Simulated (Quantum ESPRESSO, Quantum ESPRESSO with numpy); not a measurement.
# ZnO (zincite) under biaxial strain, [001] free, part 3 of 3

How do the gap, the valleys and the masses of ZnO (zincite) change in a film strained to its substrate, grown along [001]? The cell was relaxed beforehand at this level; its volume lies 3.4 % over that of the starting entry.

Quantum ESPRESSO 7.5; DFT PBE, scalar-relativistic, plane waves, PseudoDojo norm-conserving pseudopotentials, table sr-pbe-0.4.1-standard.

So far, gap (eV): step 4 (band edges, strain +0 %) 0.811; step 8 (strain 0.005) 0.815; step 10 (strain -0.01) 0.800; step 12 (strain 0.01) 0.818; step 14 (strain -0.015) 0.792.

## 16. Band edges, strain +1.5 %

Contents of bands.in:

```
 &control
  verbosity = 'high'
    calculation='bands',
    prefix='x',
    outdir='./tmp',
    pseudo_dir='./pseudo',
 /
 &system
  nbnd = 36
    ibrav=0,
    nat=4,
    ntyp=2,
    ecutwfc=84.0,
    occupations='smearing',
    smearing='gaussian',
    degauss=0.001,
 /
 &electrons
  diago_full_acc = .true.
  diago_thr_init = 1.0d-9
    conv_thr=1.0d-10,
    mixing_beta=0.7,
    electron_maxstep=100,
 /
 ATOMIC_SPECIES
 Zn     65.3800  Zn.upf
 O      15.9990  O.upf
CELL_PARAMETERS angstrom
     3.331138207    0.000000000    0.000000000
    -1.665569104    2.884850311    0.000000000
     0.000000000    0.000000000    5.200627478
ATOMIC_POSITIONS crystal
 Zn     0.333333333   0.666666667   0.495875830
 Zn     0.666666667   0.333333333  -0.004124170
 O      0.666666667   0.333333333   0.383134170
 O      0.333333333   0.666666667   0.883134170
K_POINTS crystal
 106
   0.000000000  0.000000000  0.000000000 1
   0.004241337 -0.002120668  0.000000000 1
   0.000000000  0.003673105  0.000000000 1
   0.000000000  0.000000000  0.006621645 1
   0.002999078  0.001097739  0.000000000 1
   0.002999078 -0.004096817  0.000000000 1
   0.002999078 -0.001499539  0.004682210 1
   0.002999078 -0.001499539 -0.004682210 1
      [... 98 more points cut here ...]
```

The run is started by

```sh
OMP_NUM_THREADS=1 mpirun -n 4 pw.x -nk 4 -in bands.in > bands.out
```

What it wrote:

```text
[banner, memory and clock lines left out]
Program PWSCF v.7.5

     Atomic positions and unit cell read from directory:
     ./tmp/x.save/

     Message from routine setup:
     using ibrav=0 with symmetry is DISCOURAGED, use correct ibrav instead

     G-vector sticks info

     bravais-lattice index     =            0
     lattice parameter (alat)  =       6.2949  a.u.
     unit-cell volume          =     337.2627 (a.u.)^3
     number of atoms/cell      =            4
     number of atomic types    =            2
     number of electrons       =        52.00
[...]
22.5231  23.2097  24.9600  26.6675

          k = 0.0000 0.0000 0.0042 (  4343 PWs)   bands (ev):

  -114.5492-114.5491 -68.7365 -68.7339 -68.7276 -68.7276 -68.7271 -68.7271
[...]
22.5226  23.2073  24.9603  26.6695

     [... levels at further points cut ...]
          k = 0.0092-0.0092-0.0092 (  4360 PWs)   bands (ev):

  -114.5492-114.5491 -68.7365 -68.7339 -68.7276 -68.7276 -68.7271 -68.7271
[...]
4.3571   4.3573   4.5591   4.5599   4.8550   8.0908   8.0937   8.7830
     8.8273   8.8387   9.6824  13.8504  17.1847  21.2869  21.3044  22.5116
    22.5234  23.2008  24.9677  26.6570

     XML data file, pseudopotentials, collected wavefunctions
```

Wall time 37 s (4 MPI ranks of Arm Neoverse V1, shared host); peak memory 0.19 GiB.

Principal masses from central differences at 0.008 and 0.03 1/Å; none where several bands meet, where no mass tensor could be fitted or where the gap at the point is too small for a parabola; 0.04 and 0.08 1/Å away from Γ, extrapolated to zero step, since the plane-wave count jumps with k. Band extrema:

```tsv
band	point	k1	k2	k3	valleys in the zone	degeneracy	E - E_VBM (eV)	direct gap there (eV)	m1 (m_e)	m2 (m_e)	m3 (m_e)	DOS mass of one valley (m_e)	conductivity mass (m_e)	non-parabolicity (1/eV)
conduction	Γ	0	0	0	1	1	0.819	0.819	0.141	0.141	0.146	0.143	0.143	-
valence	Γ	0	0	0	1	2	0	0.819	-	-	-	-	-	-
```

The gap is 0.819 eV, +8 meV against the first member of the series.

## 17. Cell, strain -2 %

The cell differs from the one that the last finished run ended in (a 3.331 → 3.216 Å, b 3.331 → 3.216 Å, c 5.201 → 5.380 Å).

Contents of relax.in:

```
 &control
    calculation='relax',
    prefix='x',
    outdir='./tmp',
    pseudo_dir='./pseudo',
    tprnfor=.true.,
    tstress=.true.,
    forc_conv_thr=1.5d-04,
    etot_conv_thr=1.0d-06,
    nstep=40,
 /
 &system
    ibrav=0,
    nat=4,
    ntyp=2,
    ecutwfc=84.0,
    occupations='smearing',
    smearing='gaussian',
    degauss=0.001,
 /
 &electrons
    conv_thr=1.0d-10,
    mixing_beta=0.7,
    electron_maxstep=100,
 /
 &ions
 /
ATOMIC_SPECIES
 Zn     65.3800  Zn.upf
 O      15.9990  O.upf
CELL_PARAMETERS angstrom
     3.216271373    0.000000000    0.000000000
    -1.608135686    2.785372714    0.000000000
     0.000000000    0.000000000    5.380356102
ATOMIC_POSITIONS crystal
 Zn     0.333333333   0.666666667   0.499441738
 Zn     0.666666667   0.333333333  -0.000558262
 O      0.666666667   0.333333333   0.379568262
 O      0.333333333   0.666666667   0.879568262
K_POINTS automatic
 9 9 4 0 0 0
```

The run is started by

```sh
OMP_NUM_THREADS=1 mpirun -n 4 pw.x -nk 4 -in relax.in > relax.out
```

What it wrote:

```text
[banner, memory and clock lines left out]
Program PWSCF v.7.5

     Message from routine setup:
     using ibrav=0 with symmetry is DISCOURAGED, use correct ibrav instead

     G-vector sticks info

     bravais-lattice index     =            0
     lattice parameter (alat)  =       6.0779  a.u.
     unit-cell volume          =     325.2697 (a.u.)^3
     number of atoms/cell      =            4
     number of atomic types    =            2
[...]
(criteria: energy <  1.0E-06 Ry, force <  1.5E-04 Ry/Bohr)

     End of BFGS Geometry Optimization

     Final energy             =    -902.4174362573 Ry

     File ./tmp/x.bfgs deleted, as requested
Begin final coordinates

ATOMIC_POSITIONS (crystal)
[...]
O                0.6666666670        0.3333333330        0.3747491802
O                0.3333333330        0.6666666670        0.8747491802
End final coordinates

     XML data file, charge density, pseudopotentials, collected wavefunctions
[key lines of the parts left out:]
!    total energy              =    -902.41743626 Ry
the Fermi energy is     9.7632 ev
convergence has been achieved in   6 iterations
```

It took 92 s on 4 MPI ranks; peak memory 0.19 GiB.

With a free strain of +1.94 %, built into this cell, the stress on the free axis is gone.

## 18. Band edges, strain -2 %

Contents of bands.in:

```
 &control
  verbosity = 'high'
    calculation='bands',
    prefix='x',
    outdir='./tmp',
    pseudo_dir='./pseudo',
 /
 &system
  nbnd = 36
    ibrav=0,
    nat=4,
    ntyp=2,
    ecutwfc=84.0,
    occupations='smearing',
    smearing='gaussian',
    degauss=0.001,
 /
 &electrons
  diago_full_acc = .true.
  diago_thr_init = 1.0d-9
    conv_thr=1.0d-10,
    mixing_beta=0.7,
    electron_maxstep=100,
 /
 ATOMIC_SPECIES
 Zn     65.3800  Zn.upf
 O      15.9990  O.upf
CELL_PARAMETERS angstrom
     3.216271373    0.000000000    0.000000000
    -1.608135686    2.785372714    0.000000000
     0.000000000    0.000000000    5.380356102
ATOMIC_POSITIONS crystal
 Zn     0.333333333   0.666666667   0.504260820
 Zn     0.666666667   0.333333333   0.004260820
 O      0.666666667   0.333333333   0.374749180
 O      0.333333333   0.666666667   0.874749180
K_POINTS crystal
 106
   0.000000000  0.000000000  0.000000000 1
   0.004095084 -0.002047542  0.000000000 1
   0.000000000  0.003546447  0.000000000 1
   0.000000000  0.000000000  0.006850482 1
   0.002895662  0.001059886  0.000000000 1
   0.002895662 -0.003955547  0.000000000 1
   0.002895662 -0.001447831  0.004844022 1
   0.002895662 -0.001447831 -0.004844022 1
      [... 98 more points cut here ...]
```

The run is started by

```sh
OMP_NUM_THREADS=1 mpirun -n 4 pw.x -nk 4 -in bands.in > bands.out
```

What it wrote:

```text
[banner, memory and clock lines left out]
Program PWSCF v.7.5

     Atomic positions and unit cell read from directory:
     ./tmp/x.save/

     Message from routine setup:
     using ibrav=0 with symmetry is DISCOURAGED, use correct ibrav instead

     G-vector sticks info

     bravais-lattice index     =            0
     lattice parameter (alat)  =       6.0779  a.u.
     unit-cell volume          =     325.2697 (a.u.)^3
     number of atoms/cell      =            4
     number of atomic types    =            2
     number of electrons       =        52.00
[...]
23.9191  23.9204  26.3033  27.7983

          k = 0.0000 0.0000 0.0041 (  4247 PWs)   bands (ev):

  -113.9784-113.9783 -68.1656 -68.1656 -68.1652 -68.1652 -68.1615 -68.1590
[...]
23.9200  23.9200  26.3045  27.8002

     [... levels at further points cut ...]
          k = 0.0089-0.0089-0.0089 (  4247 PWs)   bands (ev):

  -113.9784-113.9783 -68.1656 -68.1656 -68.1652 -68.1652 -68.1615 -68.1590
[...]
4.9271   4.9273   5.1116   5.1119   5.3755   8.7378   8.7408   9.3574
     9.4822   9.4945  10.3025  14.8878  17.3812  22.7182  22.7413  22.8185
    23.9073  23.9202  26.3027  27.7882

     XML data file, pseudopotentials, collected wavefunctions
```

It took 34 s on 4 MPI ranks; peak memory 0.19 GiB; 2.2 min of CPU time.

Principal masses from central differences at 0.008 and 0.03 1/Å; none where several bands meet, where no mass tensor could be fitted or where the gap at the point is too small for a parabola; 0.04 and 0.08 1/Å away from Γ, extrapolated to zero step, since the plane-wave count jumps with k. Band extrema:

```tsv
band	point	k1	k2	k3	valleys in the zone	degeneracy	E - E_VBM (eV)	direct gap there (eV)	m1 (m_e)	m2 (m_e)	m3 (m_e)	DOS mass of one valley (m_e)	conductivity mass (m_e)	non-parabolicity (1/eV)
conduction	Γ	0	0	0	1	1	0.7836	0.7836	0.141	0.147	0.147	0.145	0.145	-
valence	Γ	0	0	0	1	2	0	0.7836	-	-	-	-	-	-
```

The gap is 0.784 eV, -28 meV against the first member of the series.

## 19. Cell, strain +2 %

The cell differs from the one that the last finished run ended in (a 3.216 → 3.348 Å, b 3.216 → 3.348 Å, c 5.380 → 5.174 Å).

Changes to relax.in since step 17:

```diff
@@ -31,5 +31,5 @@
 CELL_PARAMETERS angstrom
-     3.216271373    0.000000000    0.000000000
-    -1.608135686    2.785372714    0.000000000
-     0.000000000    0.000000000    5.380356102
+     3.347547755    0.000000000    0.000000000
+    -1.673773878    2.899061396    0.000000000
+     0.000000000    0.000000000    5.173812958
 ATOMIC_POSITIONS crystal
```

The run is started by

```sh
OMP_NUM_THREADS=1 mpirun -n 4 pw.x -nk 4 -in relax.in > relax.out
```

What it wrote:

```text
[banner, memory and clock lines left out]
Program PWSCF v.7.5

     Message from routine setup:
     using ibrav=0 with symmetry is DISCOURAGED, use correct ibrav instead

     G-vector sticks info

     bravais-lattice index     =            0
     lattice parameter (alat)  =       6.3259  a.u.
     unit-cell volume          =     338.8375 (a.u.)^3
     number of atoms/cell      =            4
     number of atomic types    =            2
[...]
(criteria: energy <  1.0E-06 Ry, force <  1.5E-04 Ry/Bohr)

     End of BFGS Geometry Optimization

     Final energy             =    -902.4176119696 Ry

     File ./tmp/x.bfgs deleted, as requested
Begin final coordinates

ATOMIC_POSITIONS (crystal)
[...]
O                0.6666666670        0.3333333330        0.3843351820
O                0.3333333330        0.6666666670        0.8843351820
End final coordinates

     XML data file, charge density, pseudopotentials, collected wavefunctions
[key lines of the parts left out:]
!    total energy              =    -902.41761197 Ry
the Fermi energy is     9.2650 ev
convergence has been achieved in   5 iterations
```

Wall time 1.7 min (4 MPI ranks); peak memory 0.19 GiB; 6.7 min of CPU time.

With a free strain of -1.98 %, built into this cell, the stress on the free axis is gone.

## 20. Band edges, strain +2 %

Contents of bands.in:

```
 &control
  verbosity = 'high'
    calculation='bands',
    prefix='x',
    outdir='./tmp',
    pseudo_dir='./pseudo',
 /
 &system
  nbnd = 36
    ibrav=0,
    nat=4,
    ntyp=2,
    ecutwfc=84.0,
    occupations='smearing',
    smearing='gaussian',
    degauss=0.001,
 /
 &electrons
  diago_full_acc = .true.
  diago_thr_init = 1.0d-9
    conv_thr=1.0d-10,
    mixing_beta=0.7,
    electron_maxstep=100,
 /
 ATOMIC_SPECIES
 Zn     65.3800  Zn.upf
 O      15.9990  O.upf
CELL_PARAMETERS angstrom
     3.347547755    0.000000000    0.000000000
    -1.673773878    2.899061396    0.000000000
     0.000000000    0.000000000    5.173812958
ATOMIC_POSITIONS crystal
 Zn     0.333333333   0.666666667   0.494674818
 Zn     0.666666667   0.333333333  -0.005325182
 O      0.666666667   0.333333333   0.384335182
 O      0.333333333   0.666666667   0.884335182
K_POINTS crystal
 106
   0.000000000  0.000000000  0.000000000 1
   0.004262230 -0.002131115  0.000000000 1
   0.000000000  0.003691200  0.000000000 1
   0.000000000  0.000000000  0.006587503 1
   0.003013852  0.001103146  0.000000000 1
   0.003013852 -0.004116998  0.000000000 1
   0.003013852 -0.001506926  0.004658068 1
   0.003013852 -0.001506926 -0.004658068 1
      [... 98 more points cut here ...]
```

The run is started by

```sh
OMP_NUM_THREADS=1 mpirun -n 4 pw.x -nk 4 -in bands.in > bands.out
```

What it wrote:

```text
[banner, memory and clock lines left out]
Program PWSCF v.7.5

     Atomic positions and unit cell read from directory:
     ./tmp/x.save/

     Message from routine setup:
     using ibrav=0 with symmetry is DISCOURAGED, use correct ibrav instead

     G-vector sticks info

     bravais-lattice index     =            0
     lattice parameter (alat)  =       6.3259  a.u.
     unit-cell volume          =     338.8375 (a.u.)^3
     number of atoms/cell      =            4
     number of atomic types    =            2
     number of electrons       =        52.00
[...]
22.3429  23.2935  24.7771  26.5234

          k = 0.0000 0.0000 0.0043 (  4391 PWs)   bands (ev):

  -114.6250-114.6248 -68.8123 -68.8096 -68.8023 -68.8023 -68.8017 -68.8017
[...]
22.3423  23.2910  24.7774  26.5254

     [... levels at further points cut ...]
          k = 0.0092-0.0092-0.0092 (  4382 PWs)   bands (ev):

  -114.6250-114.6248 -68.8123 -68.8096 -68.8023 -68.8023 -68.8017 -68.8017
[...]
4.2814   4.2816   4.4866   4.4875   4.7841   8.0054   8.0082   8.7037
     8.7427   8.7539   9.5982  13.7171  17.1694  21.1002  21.1176  22.3316
    22.3433  23.2836  24.7860  26.5130

     XML data file, pseudopotentials, collected wavefunctions
```

The job ended after 37 s (4 MPI ranks; peak memory 0.19 GiB).

Principal masses from central differences at 0.008 and 0.03 1/Å; none where several bands meet, where no mass tensor could be fitted or where the gap at the point is too small for a parabola; 0.04 and 0.08 1/Å away from Γ, extrapolated to zero step, since the plane-wave count jumps with k. Band extrema:

```tsv
band	point	k1	k2	k3	valleys in the zone	degeneracy	E - E_VBM (eV)	direct gap there (eV)	m1 (m_e)	m2 (m_e)	m3 (m_e)	DOS mass of one valley (m_e)	conductivity mass (m_e)	non-parabolicity (1/eV)
conduction	Γ	0	0	0	1	1	0.8195	0.8195	0.14	0.14	0.146	0.142	0.142	-
valence	Γ	0	0	0	1	2	0	0.8195	-	-	-	-	-	-
```

The gap is 0.820 eV, +8 meV against the first member of the series.

## 21. The series

This step: DFT PBE, scalar-relativistic, plane waves, PseudoDojo norm-conserving pseudopotentials, table sr-pbe-0.4.1-standard (Quantum ESPRESSO with numpy post-processing).

In-plane strain imposed, axis 001 free. Series, by row:

```tsv
imposed strain	strain of the first free axis	strain of the second free axis	pressure (GPa)	volume (Å³/atom)	gap (eV)	VBM	CBM	electron conductivity mass (m_e)	hole conductivity mass (m_e)	next valence level below the top (eV)
-0.02	0.01937	-	3.07	12.05	0.7836	Γ	Γ	0.145	2.06	-
-0.015	0.01468	-	2.29	12.12	0.7923	Γ	Γ	0.145	2.07	0.1124
-0.01	0.00992	-	1.52	12.18	0.7998	Γ	Γ	0.145	2.09	0.0975
-0.005	0.00509	-	0.76	12.25	0.8061	Γ	Γ	0.145	2.11	0.0843
0	1.80e-4	-	0.02	12.31	0.8112	Γ	Γ	0.145	2.14	-
0.005	-0.00472	-	-0.72	12.37	0.815	Γ	Γ	0.144	2.18	0.0628
0.01	-0.00969	-	-1.43	12.43	0.8176	Γ	Γ	0.144	2.22	0.0543
0.015	-0.01468	-	-2.13	12.49	0.819	Γ	Γ	0.143	2.27	0.0472
0.02	-0.01976	-	-2.81	12.55	0.8195	Γ	Γ	0.142	2.32	0.0415
```

## 22. Outcome

* strain -2 %: gap 0.784 eV, electron conductivity mass 0.145 mₑ
* strain -1.5 %: gap 0.792 eV, electron conductivity mass 0.145 mₑ
* strain -1 %: gap 0.800 eV, electron conductivity mass 0.145 mₑ
* strain -0.5 %: gap 0.806 eV, electron conductivity mass 0.145 mₑ
* strain +0 %: gap 0.811 eV, electron conductivity mass 0.145 mₑ
* strain +0.5 %: gap 0.815 eV, electron conductivity mass 0.144 mₑ
* strain +1 %: gap 0.818 eV, electron conductivity mass 0.144 mₑ
* strain +1.5 %: gap 0.819 eV, electron conductivity mass 0.143 mₑ
* strain +2 %: gap 0.820 eV, electron conductivity mass 0.142 mₑ

**Reading.** Under compression the gap changes by -14 meV for each per cent of compression (line through 5 points, worst residual 1 meV). Under tension the gap changes by +4 meV for each per cent of tension (line through 5 points, worst residual 1 meV). At small strain the free axis responds with -0.98 times the imposed strain, which is −2C13/C33 for this axis. The structure type is kept, and no dislocations or phase changes relieve the strain. Valleys keep the names that they have in the unstrained crystal. Masses in the series are curvatures where the edge is a single band and thermal averages where it is degenerate or crowded, so they are not all alike in kind. Semilocal functionals usually give gaps that are too small, and light masses that are too light along with them.

[Launcher and loader lines and one remark on files are left out of these logs.]

[Logs are printed without paths, hosts, clocks, repeated set-up lines and the standing remarks that a program may print on its own settings, such as how far it seeks lower states.]

[Hosts, paths, dates, database ids (printed as entryN), source tags and the programs' standing remarks are cut or masked in the printed files.]
